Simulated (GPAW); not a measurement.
# CaO2 (I4/mmm): G0W0 with GPAW, start to end

Aim: the G0W0 gap of CaO2 (I4/mmm) on LDA, step by step.

Program: GPAW 26.7.0. Level of theory: LDA and many-body steps on it, plane waves. Results are calculated unless marked as measured.

## (1) The starting structure

It takes space group I4/mmm (No. 139, tetragonal). The conventional cell has a = 3.280 Å, b = 3.280 Å, c = 6.715 Å, α = 90.00°, β = 90.00°, γ = 90.00°. Nearest to Ca lie 10 O at 2.44 to 2.61 Å. Nearest to O lie 1 O at 1.50 Å and 5 Ca at 2.44 to 2.61 Å. Farther neighbours and most contacts between anions are not listed.

Coordinates:

```cif
data_structure
_symmetry_space_group_name_H-M 'P 1'
_symmetry_Int_Tables_number 1
_cell_length_a 4.0808
_cell_length_b 4.0808
_cell_length_c 4.0808
_cell_angle_alpha 132.605
_cell_angle_beta 132.605
_cell_angle_gamma 69.275
_cell_volume 36.13
loop_
_atom_site_label
_atom_site_type_symbol
_atom_site_fract_x
_atom_site_fract_y
_atom_site_fract_z
_atom_site_occupancy
Ca1 Ca 0.50000 0.50000 0.00000 1
O2 O 0.88795 0.88795 0.00000 1
O3 O 0.11205 0.11205 0.00000 1
```

The cell and positions are those that the Materials Project relaxed with its own functionals (PBE, PBE+U or r2SCAN), kept fixed.

## (2) Ground state

This step: GPAW 26.7.0; DFT, LDA, plane waves, PAW.

The ground-state density comes first.

run.py

```python
import json
import numpy as np
from gpaw.mpi import world
from ase import Atoms
from gpaw import GPAW, PW, FermiDirac

atoms = Atoms(['Ca', 'O', 'O'],
    cell=[[-1.6401221511, 1.6401221511, 3.3575684600],
      [1.6401221511, -1.6401221511, 3.3575684600],
      [1.6401221511, 1.6401221511, -3.3575684600]],
    scaled_positions=[[0.5000000000, 0.5000000000, 0.0000000000],
      [0.8879509800, 0.8879509800, 0.0000000000],
      [0.1120490200, 0.1120490200, 0.0000000000]],
    pbc=(True, True, True))
calc = GPAW(mode=PW(600),
    xc='LDA',
    kpts={'size': (10, 10, 10), 'gamma': True},
    occupations=FermiDirac(0.001),
    nbands=-7,
    convergence={'density': 1e-6, 'bands': -3},
    maxiter=100,
    txt='gs.txt')
atoms.calc = calc
res = {'energy': atoms.get_potential_energy()}
kpts = calc.get_ibz_k_points()
res['kpts'] = kpts
res['eigenvalues'] = [calc.get_eigenvalues(kpt=k) for k in range(len(kpts))]
res['n_electrons'] = calc.get_number_of_electrons()
calc.write('gs.gpw')

if world.rank == 0:
    with open('result.json', 'w') as f:
        json.dump(res, f, default=lambda x: x.tolist())
```

The run is started by

```sh
> mpirun -n 4 gpaw python run.py
```

Log:

```text
__  _  _
 | _ |_)|_||  |
 |__||  | ||/\| - 26.7.0

Input parameters:
  mode=PW(ecut=600.0),
  convergence={'density': 1e-06, 'bands': -3},
  kpts=MonkhorstPack(size=(10, 10, 10), gamma=True),
  maxiter=100,
  nbands=-7,
  occupations=Occupations(name='fermi-dirac', width=0.001, fixmagmom=False),
  xc=XC(name='LDA')
  [... matrices ...]
Diagonalizing LCAO Hamiltonian
Converting LCAO to pw mode

       O

       Ca

       O

Atoms  # Å, Bohr magnetons
|   | symbol |         x |        y |        z |    initial magnetic moments |
| 0 |     Ca |  0.000000 | 0.000000 | 3.357568 | ( 0.0000,  0.0000,  0.0000) |
| 1 |      O | -0.000000 | 0.000000 | 5.962712 | ( 0.0000,  0.0000,  0.0000) |
| 2 |      O | -0.000000 | 0.000000 | 0.752425 | ( 0.0000,  0.0000,  0.0000) |

Unit cell  # Å
| periodic |         x |         y |         z |  lengths |     angles |
|      yes | -1.640122 |  1.640122 |  3.357568 | 4.080841 | 132.604999 |
|      yes |  1.640122 | -1.640122 |  3.357568 | 4.080841 | 132.604999 |
|      yes |  1.640122 |  1.640122 | -3.357568 | 4.080841 |  69.275159 |

Number of symmetries: 16
Symmetry operations  # r_c * U_cc + t_c -> r_c
|    | kind |            matrix            |
|  0 |  σ   |  1, 1, 1,  0, 0,-1,  0,-1, 0 |
|  1 |  C4  |  1, 1, 1,  0, 0,-1, -1, 0, 0 |
|  2 |  E   |  1, 0, 0,  0, 1, 0,  0, 0, 1 |
|  3 |  σ   |  1, 0, 0,  0, 1, 0, -1,-1,-1 |
|  4 |  σ   |  0, 1, 0,  1, 0, 0,  0, 0, 1 |
|  5 |  C2  |  0, 1, 0,  1, 0, 0, -1,-1,-1 |
|  6 |  C2  |  0, 0, 1, -1,-1,-1,  1, 0, 0 |
|  7 |  S4  |  0, 0, 1, -1,-1,-1,  0, 1, 0 |
|  8 |  C4  |  0, 0,-1,  1, 1, 1,  0,-1, 0 |
|  9 |  σ   |  0, 0,-1,  1, 1, 1, -1, 0, 0 |
| 10 |  σ   |  0,-1, 0, -1, 0, 0,  1, 1, 1 |
| 11 |  C2  |  0,-1, 0, -1, 0, 0,  0, 0,-1 |
| 12 |  C2  | -1, 0, 0,  0,-1, 0,  1, 1, 1 |
| 13 |  i   | -1, 0, 0,  0,-1, 0,  0, 0,-1 |
| 14 |  S4  | -1,-1,-1,  0, 0, 1,  1, 0, 0 |
| 15 |  C2  | -1,-1,-1,  0, 0, 1,  0, 1, 0 |

BZ-sampling:
  Number of BZ points: 1000
  Number of IBZ points: 102

  Monkhorst-Pack size: [10, 10, 10]
  Monkhorst-Pack shift: [0.05, 0.05, 0.05]

K-points  # in reciprocal-cell coordinates
|     |                                coordinates |     weight |
|   0 | (  0.00000000,   0.00000000,   0.00000000) | 0.00100000 |
|   1 | (  0.10000000,  -0.10000000,   0.00000000) | 0.00400000 |
|   2 | (  0.10000000,  -0.10000000,   0.10000000) | 0.00400000 |
|   3 | (  0.10000000,   0.00000000,   0.00000000) | 0.00800000 |
|   4 | (  0.10000000,   0.10000000,  -0.10000000) | 0.00200000 |
|   5 | (  0.20000000,  -0.20000000,   0.00000000) | 0.00400000 |
|   6 | (  0.20000000,  -0.20000000,   0.10000000) | 0.00800000 |
|   7 | (  0.20000000,  -0.20000000,   0.20000000) | 0.00400000 |
|   8 | (  0.20000000,  -0.10000000,   0.00000000) | 0.01600000 |
|   9 | (  0.20000000,  -0.10000000,   0.10000000) | 0.00800000 |
| ... |                                            |            |
| 101 | (  0.50000000,   0.50000000,   0.50000000) | 0.00100000 |

Plane wave coefficients: 1234
Cutoff: 600.0 eV

Spin-components: 1 (collinear spins)
Bands:           18
Projectors:      15
Spin-degeneracy: 2
Datatype:        complex128

  Storage: CPU
  Wave functions: 35_280_576 bytes (8_820_144 per core)
  Projectors: 43_120_704 bytes (10_780_176 per core)
  [... matrices ...]
Parallelization:
  kpt:    4
  domain: 1
  band:   1

Density:
  Valence electrons: 22.0
  Components: 1
  Grid points: [24 24 24]
  Charge: 0.0  # |e|

Potential:
  Grid points: [24 24 24]

species:
  Ca:
    name:    Calcium
    Z:       20.0
    valence: 10
    core:    10
    charge:  0.0  # [|e|]
    compensation charges:
      type: gauss
      rc: 0.37  # [Å]
      lmax: 2
    cutoffs:
      filter: 2.10  # [Å]
      core: 1.17  # [Å]
    projectors
    | kind |    occ | energy [eV] | rcut [Å] |
    |   3s |  2.000 |     -46.826 |    1.175 |
    |   4s |  2.000 |      -3.864 |    1.175 |
    |   3p |  6.000 |     -27.986 |    1.154 |
    |    p |        |      -0.774 |    1.154 |
    |    d |        |       0.000 |    0.937 |

    Using partial waves for Ca as LCAO basis

  O:
    name:    Oxygen
    Z:       8.0
    valence: 6
    core:    2
    charge:  0.0  # [|e|]
    compensation charges:
      type: gauss
      rc: 0.21  # [Å]
      lmax: 2
    cutoffs:
      filter: 1.17  # [Å]
      core: 0.83  # [Å]
    projectors
    | kind |    occ | energy [eV] | rcut [Å] |
    |   2s |  2.000 |     -23.752 |    0.688 |
    |   2p |  4.000 |      -9.195 |    0.598 |
    |    s |        |       3.459 |    0.688 |
    |    p |        |      18.016 |    0.598 |
    |    d |        |       0.000 |    0.619 |

    Using partial waves for O as LCAO basis

Reference energy: -22522.228991  # eV

eigensolver:
  PPCG
  Converge bands: -3
  niter=2

density mixing:
  MSR1-Mixer
  Pratt-step length: 0.05
  Maximum mixing coefficient: 0.75
  Old densities: 10
  SVD Regularization: 0.005
  Good broyden scale: 1.0
  Trust region scale: 1.0
  Backstep threshold: 4.0
  History deletion threshold: 6.0
  Fourier metric: weight=20.0, sigma=0.015

occupation numbers:
  Fermi-Dirac:
    width: 0.0010  # eV

poisson solver:
  ecut: 4800.0  # eV

xc functional:
  name: None

Initialization done in: 1.551 s

convergence criteria:
- Maximum integral of absolute [dens]ity change: 1e-06 electrons / valence electron
- Maximum [total energy] change in last 3 cyles: 0.0005 eV / valence electron
- Maximum integral of absolute [eigenst]ate change: 4e-08 eV^2 / valence electron
maximum number of iterations: 100

SCF iterations
|iter     |     time |      energy | eigst |  dens |
|iter:   1|  |  -20.901179 | +2.34 |       |
|iter:   2|  |  -20.750705 | +0.67 | -1.03 |
|iter:   3|  |  -20.055924 | -0.50 | -1.07 |
|iter:   4|  |  -20.013076 | -1.74 | -1.60 |
|iter:   5|  |  -20.010430 | -2.15 | -2.15 |
|iter:   6|  |  -20.010419c| -3.22 | -2.98 |
|iter:   7|  |  -20.010420c| -3.48 | -3.76 |
|iter:   8|  |  -20.010420c| -5.15 | -4.39 |
|iter:   9|  |  -20.010420c| -6.59 | -4.97 |
|iter:  10|  |  -20.010420c| -7.63c| -6.34c|

Converged in 10 steps
SCF loop duration: 12.091 s (1.209 s/step)
Energy contributions relative to reference atoms: (reference = -22522.228991)
  [... matrices ...]
Energy contributions:
  Kinetic:          15.193608
  Coulomb:         -12.577192
  Zero:             -0.364546
  External:          0.000000
  Xc:              -22.262289
  Entropy:          -0.000000
  Spinorbit:         0.000000
  ----------------------------
  Free energy:     -20.010420
  Extrapolated:    -20.010420

dipole moment: (-14.643471, -14.643471, 29.977316)  # |e|*Ang

Fermi level: 5.723
Eigenvalues  # (at kpt = [0.000, 0.000, 0.000])
| band index |      eig [eV] | occ [0-2] |
|          0 |       -33.516 |     2.000 |
|        ... |               |           |
|          3 |       -14.664 |     2.000 |
|          4 |       -14.664 |     2.000 |
|          5 |        -8.951 |     2.000 |
|          6 |        -1.782 |     2.000 |
|          7 |         1.605 |     2.000 |
|          8 |         1.605 |     2.000 |
|          9 |         3.869 |     2.000 |
|         10 |         3.869 |     2.000 |
|         11 |         8.555 |     0.000 |
|         12 |         9.425 |     0.000 |
|         13 |        10.506 |     0.000 |
|         14 |        11.784 |     0.000 |
|         15 |        11.895 |     0.000 |
|         16 |        12.911 |     0.000 |
|         17 |        12.911 |     0.000 |

Gap: 2.747 eV
Transition (v -> c):
  (s=0, k=37, n=10, [0.40, -0.40, 0.40]) -> (s=0, k=30, n=11, [0.30, 0.30, -0.30])
Direct/indirect transitions are different
Direct gap: 2.903 eV
Transition at: (s=0, k=66, n=10, [0.40, 0.40, -0.40])
# Writing to gs.gpw (mode='')
  [... matrices ...]
```

The job ended after 15 s (4 MPI ranks of Arm Neoverse V1, shared host; peak memory 0.67 GiB).

This step gave:

```
total energy               : -20.01 eV
gap                        : 2.747 eV
k of the valence top       : 0.4, -0.4, 0.4
k of the conduction bottom : 0.3, 0.3, -0.3
least direct gap           : 2.903 eV
```

The gap is indirect, with the least direct gap 0.16 eV higher.

## (3) Bands along the symmetry lines

Levels along a band path, at the cheap level, show where the edges lie and whether the meshes to come will hold them.

run.py

```python
import json
import numpy as np
from gpaw.mpi import world
from gpaw import GPAW

path = [[0.000000, 0.000000, 0.000000],
    [0.000000, 0.000000, 0.062500],
    [0.000000, 0.000000, 0.125000],
    [0.000000, 0.000000, 0.187500],
    [0.000000, 0.000000, 0.250000],
    [0.000000, 0.000000, 0.312500],
    [0.000000, 0.000000, 0.375000],
    [0.000000, 0.000000, 0.437500],
    [0.000000, 0.000000, 0.500000],
    [0.031250, 0.031250, 0.468750],
    [0.062500, 0.062500, 0.437500],
    [0.093750, 0.093750, 0.406250],
    [0.125000, 0.125000, 0.375000],
    [0.156250, 0.156250, 0.343750],
    [0.187500, 0.187500, 0.312500],
    [0.218750, 0.218750, 0.281250],
    [0.250000, 0.250000, 0.250000],
    [0.218750, 0.281250, 0.218750],
    [0.187500, 0.312500, 0.187500],
    [0.156250, 0.343750, 0.156250],
    [0.125000, 0.375000, 0.125000],
    [0.093750, 0.406250, 0.093750],
    [0.062500, 0.437500, 0.062500],
    [0.031250, 0.468750, 0.031250],
    [0.000000, 0.500000, 0.000000],
    [0.000000, 0.437500, 0.000000],
    [0.000000, 0.375000, 0.000000],
    [0.000000, 0.312500, 0.000000],
    [0.000000, 0.250000, 0.000000],
    [0.000000, 0.187500, 0.000000],
    [0.000000, 0.125000, 0.000000],
    [0.000000, 0.062500, 0.000000],
    [0.000000, 0.000000, 0.000000],
    [0.062500, 0.062500, -0.062500],
    [0.125000, 0.125000, -0.125000],
    [0.187500, 0.187500, -0.187500],
    [0.250000, 0.250000, -0.250000],
    [0.312500, 0.312500, -0.312500],
    [0.375000, 0.375000, -0.375000],
    [0.437500, 0.437500, -0.437500],
    [0.500000, 0.500000, -0.500000],
    [0.476207, 0.523793, -0.476207],
    [0.452414, 0.547586, -0.452414],
    [0.428620, 0.571380, -0.428620],
    [0.404827, 0.595173, -0.404827],
    [0.381034, 0.618966, -0.381034],
    [0.357241, 0.642759, -0.357241],
    [0.333448, 0.666552, -0.333448],
    [0.309654, 0.690346, -0.309654],
    [-0.309654, 0.309654, 0.309654],
    [-0.270948, 0.270948, 0.270948],
    [-0.232241, 0.232241, 0.232241],
    [-0.193534, 0.193534, 0.193534],
    [-0.154827, 0.154827, 0.154827],
    [-0.116120, 0.116120, 0.116120],
    [-0.077414, 0.077414, 0.077414],
    [-0.038707, 0.038707, 0.038707],
    [0.000000, 0.000000, 0.000000],
    [0.000000, 0.000000, 0.500000],
    [-0.014914, 0.014914, 0.500000],
    [-0.029827, 0.029827, 0.500000],
    [-0.044741, 0.044741, 0.500000],
    [-0.059654, 0.059654, 0.500000],
    [-0.074568, 0.074568, 0.500000],
    [-0.089482, 0.089482, 0.500000],
    [-0.104395, 0.104395, 0.500000],
    [-0.119309, 0.119309, 0.500000],
    [0.500000, 0.500000, -0.119309],
    [0.500000, 0.500000, -0.166895],
    [0.500000, 0.500000, -0.214482],
    [0.500000, 0.500000, -0.262068],
    [0.500000, 0.500000, -0.309654],
    [0.500000, 0.500000, -0.357241],
    [0.500000, 0.500000, -0.404827],
    [0.500000, 0.500000, -0.452414],
    [0.500000, 0.500000, -0.500000]]
calc = GPAW('gs.gpw').fixed_density(kpts=path,
    symmetry='off',
    nbands=21,
    convergence={'bands': 17},
    txt='bands.txt')
res = {}
kpts = calc.get_ibz_k_points()
res['kpts'] = kpts
res['eigenvalues'] = [calc.get_eigenvalues(kpt=k) for k in range(len(kpts))]
res['n_electrons'] = calc.get_number_of_electrons()

if world.rank == 0:
    with open('result.json', 'w') as f:
        json.dump(res, f, default=lambda x: x.tolist())
```

The run is started by

```sh
> mpirun -n 4 gpaw python run.py
```

Log:

```text
Diagonalizing LCAO Hamiltonian
Converting LCAO to pw mode
convergence criteria:
- Maximum integral of absolute [eigenst]ate change: 4e-08 eV^2 / valence electron
maximum number of iterations: 100

SCF iterations
|iter     |     time |      energy | eigst |  dens |
|iter:   1|  |             | +2.59 |       |
|iter:   2|  |             | +1.05 |       |
|iter:   3|  |             | -0.33 |       |
|iter:   4|  |             | -1.78 |       |
|iter:   5|  |             | -3.68 |       |
|iter:   6|  |             | -5.13 |       |
|iter:   7|  |             | -6.84 |       |
|iter:   8|  |             | -8.02c|       |
SCF steps: 8
  __  _  _
 | _ |_)|_||  |
 |__||  | ||/\| - 26.7.0

Input parameters:
  mode=PW(ecut=600.0),
  convergence={'bands': 17},
  gpts=array([24, 24, 24]),
  kpts=KPoints(kpts=array([[ 0.      ,  0.      ,  0.      ],
         [ 0.      ,  0.      ,  0.0625  ],
         [ 0.      ,  0.      ,  0.125   ],
         [ 0.      ,  0.      ,  0.1875  ],
[...]
[ 0.476207,  0.523793, -0.476207],
         [ 0.452414,  0.547586, -0.452414],
[...]
[ 0.404827,  0.595173, -0.404827],
         [ 0.381034,  0.618966, -0.381034],
         [ 0.357241,  0.642759, -0.357241],
         [ 0.333448,  0.666552, -0.333448],
         [ 0.309654,  0.690346, -0.309654],
         [-0.309654,  0.309654,  0.309654],
         [-0.270948,  0.270948,  0.270948],
         [-0.232241,  0.232241,  0.232241],
         [-0.193534,  0.193534,  0.193534],
         [-0.154827,  0.154827,  0.154827],
         [-0.11612 ,  0.11612 ,  0.11612 ],
         [-0.077414,  0.077414,  0.077414],
         [-0.038707,  0.038707,  0.038707],
         [ 0.      ,  0.      ,  0.      ],
         [ 0.      ,  0.      ,  0.5     ],
         [-0.014914,  0.014914,  0.5     ],
         [-0.029827,  0.029827,  0.5     ],
         [-0.044741,  0.044741,  0.5     ],
[...]
[-0.104395,  0.104395,  0.5     ],
         [-0.119309,  0.119309,  0.5     ],
         [ 0.5     ,  0.5     , -0.119309],
         [ 0.5     ,  0.5     , -0.166895],
         [ 0.5     ,  0.5     , -0.214482],
[...]
[ 0.5     ,  0.5     , -0.404827],
         [ 0.5     ,  0.5     , -0.452414],
         [ 0.5     ,  0.5     , -0.5     ]])),
  maxiter=100,
  nbands=21,
  occupations=Occupations(name='fermi-dirac', width=0.001, fixmagmom=False),
  parallel={},
  symmetry=Symmetry(point_group=False, time_reversal=False),
  xc=XC(name='LDA')
```

It took 11 s on 4 MPI ranks; peak memory 0.71 GiB; 44 s of CPU time.

This step gave:

| Item | Value |
| --- | --- |
| gap | 2.730 eV |
| k of the valence top | 0.4048, 0.5952, -0.4048 |
| k of the conduction bottom | 0.3125, 0.3125, -0.3125 |
| least direct gap | 2.912 eV |

The gap is 2.730 eV, −0.017 eV from the run before at this level.

Electronic bands along the path, in eV, zero at the top of the highest filled band:

| point | band 8 | band 9 | band 10 | band 11 | band 12 | band 13 | band 14 | band 15 |
| --- | --- | --- | --- | --- | --- | --- | --- | --- |
| Γ | -3.43 | -3.43 | -1.17 | -1.17 | 3.52 | 4.39 | 5.47 | 6.75 |
| halfway | -4.72 | -3.77 | -2.02 | -0.47 | 4.21 | 5.90 | 6.59 | 6.73 |
| X | -4.76 | -3.89 | -2.74 | -0.70 | 3.92 | 7.03 | 7.31 | 7.53 |
| halfway | -4.69 | -4.13 | -2.34 | -0.96 | 3.51 | 7.03 | 7.50 | 7.51 |
| P | -4.47 | -4.47 | -1.60 | -1.60 | 3.17 | 7.03 | 7.47 | 7.47 |
| halfway | -4.93 | -4.41 | -1.30 | -1.03 | 3.08 | 6.59 | 7.13 | 7.17 |
| N | -5.43 | -4.44 | -0.94 | -0.24 | 2.97 | 5.61 | 6.35 | 6.82 |
| halfway | -4.45 | -3.97 | -1.14 | -0.73 | 3.65 | 4.74 | 6.56 | 6.99 |
| Γ | -3.43 | -3.43 | -1.17 | -1.17 | 3.52 | 4.39 | 5.47 | 6.75 |
| halfway | -3.71 | -3.71 | -0.55 | -0.55 | 2.89 | 3.19 | 5.79 | 6.94 |
| M | -3.90 | -3.90 | -0.02 | -0.02 | 2.91 | 2.92 | 6.06 | 7.02 |
| halfway | -4.35 | -4.10 | -0.33 | 0.00 | 3.19 | 3.81 | 6.48 | 6.75 |
| S | -4.82 | -4.41 | -0.91 | -0.08 | 3.71 | 5.70 | 5.86 | 6.69 |
| jump to S0 | -4.82 | -4.41 | -0.91 | -0.08 | 3.71 | 5.70 | 5.86 | 6.69 |
| halfway | -4.61 | -4.09 | -1.34 | -0.72 | 4.21 | 5.32 | 6.55 | 6.74 |
| Γ | -3.43 | -3.43 | -1.17 | -1.17 | 3.52 | 4.39 | 5.47 | 6.75 |
| jump to X | -4.76 | -3.89 | -2.74 | -0.70 | 3.92 | 7.03 | 7.31 | 7.53 |
| halfway | -4.74 | -3.99 | -2.61 | -0.68 | 3.90 | 7.11 | 7.29 | 7.41 |
| R | -4.69 | -4.25 | -2.26 | -0.61 | 3.83 | 7.08 | 7.17 | 7.33 |
| jump to G | -4.69 | -4.25 | -2.26 | -0.61 | 3.83 | 7.08 | 7.17 | 7.33 |
| halfway | -4.50 | -4.30 | -0.59 | -0.23 | 3.39 | 4.60 | 6.37 | 6.66 |
| M | -3.90 | -3.90 | -0.02 | -0.02 | 2.91 | 2.92 | 6.06 | 7.02 |

The electronic bands as a text plot (rows in eV, shown from -8.0 to 6.8 only; labels by their first letter):

```
    6.5 |++++++          ++++   + ++        +++++  +++++  ++++++
    5.9 | ++ +            ++++++ ++   ++++++  +++++  ++    +    +
    5.3 |+  +                  +   +++        +    +   +    +
    4.7 |++                     +  +                + ++     +
    4.1 |  ++++++++              ++ +       ++  ++++++  +++   +
    3.4 |++        +++++      +++ +++++    +++++      ++   +++++
    2.8 |               ++++++         +++++                   ++
    2.2 |
    1.6 |
    1.0 |
    0.3 |
   -0.3 |    ****         ******       ************       *******
   -0.9 |****    ****    **************       ***  *******  **
   -1.5 | ***        ****                        *****     *
   -2.1 |    **     *                                    **
   -2.7 |      *****                                    *
   -3.4 |***                     ******              ***
   -4.0 |  **********          ***     *******    ****  **    ***
   -4.6 |   *********************           ********    *******
   -5.2 |           ***********        *******  **        *******
   -5.8 |      *****     *******      *       ***       **
   -6.5 |  ****                 **  **           *****
   -7.1 |**                       **                  **
   -7.7 |
         Γ        X  P      N      Γ      M   S|S     Γ|R|G     M
```

## (4) Empty states on the mesh, 4×4×4 mesh, 52 bands

The sums over transitions need many empty states on a uniform mesh; this step solves for them.

run.py

```python
import json
import numpy as np
from gpaw.mpi import world
from gpaw import GPAW

calc = GPAW('gs.gpw').fixed_density(kpts={'size': (4, 4, 4), 'gamma': True},
    nbands=60,
    convergence={'bands': 52},
    txt='nscf.txt')
calc.write('full.gpw', mode='all')
res = {}
kpts = calc.get_ibz_k_points()
res['kpts'] = kpts
res['eigenvalues'] = [calc.get_eigenvalues(kpt=k) for k in range(len(kpts))]
res['n_electrons'] = calc.get_number_of_electrons()

if world.rank == 0:
    with open('result.json', 'w') as f:
        json.dump(res, f, default=lambda x: x.tolist())
```

The run is started by

```sh
> mpirun -n 4 gpaw python run.py
```

Log:

```text
Diagonalizing LCAO Hamiltonian
Converting LCAO to pw mode
convergence criteria:
- Maximum integral of absolute [eigenst]ate change: 4e-08 eV^2 / valence electron
maximum number of iterations: 100

SCF iterations
|iter     |     time |      energy | eigst |  dens |
|iter:   1|  |             | +3.95 |       |
|iter:   2|  |             | +2.61 |       |
|iter:   3|  |             | +1.25 |       |
[...]
|iter:   9|  |             | -6.18 |       |
|iter:  10|  |             | -7.10 |       |
|iter:  11|  |             | -7.66c|       |
SCF steps: 11
  __  _  _
 | _ |_)|_||  |
 |__||  | ||/\| - 26.7.0

Input parameters:
  mode=PW(ecut=600.0),
  convergence={'bands': 52},
  gpts=array([24, 24, 24]),
  kpts=MonkhorstPack(size=(4, 4, 4), gamma=True),
  maxiter=100,
  nbands=60,
  occupations=Occupations(name='fermi-dirac', width=0.001, fixmagmom=False),
  parallel={},
  xc=XC(name='LDA')
# Writing to full.gpw (mode='all')
  [... matrices ...]

timing:  # [seconds]
  Total: 0.034  # ━━━━━━━━━━━━━━━━━━━━━━━━━━━━━━━━━━━━━━━━━━━━━━━━━━━━━━━━━━━
```

The job ended after 11 s (4 MPI ranks; peak memory 0.69 GiB; 42 s of CPU time).

This step gave:

```yaml
gap: 2.908 eV
k_of_the_valence_top: 0.5, 0.5, 0.5
k_of_the_conduction_bottom: 0.25, 0.25, -0.25
least_direct_gap: 2.927 eV
k_points_computed: 13
lowest_point_of_the_top_converged_band_above_the_valence_top: 53.2862 eV
```

On this mesh the gap is 2.908 eV. The earlier step found 2.747 eV, so this mesh misses an edge.

(Part 1 of 2 ends here.)

[Paths, hosts, dates, memory and timing lines, banners, echoed tables and standing remarks are left out of the program output.]

[Logs are printed without paths, hosts, clocks, repeated set-up lines and the standing remarks that a program may print on its own settings, such as how far it seeks lower states.]

[Runs of the session that timed out or met a known fault of the program may be left out.]

[Hosts, paths, dates, database ids (printed as entryN), source tags and the programs' standing remarks are cut or masked in the printed files.]
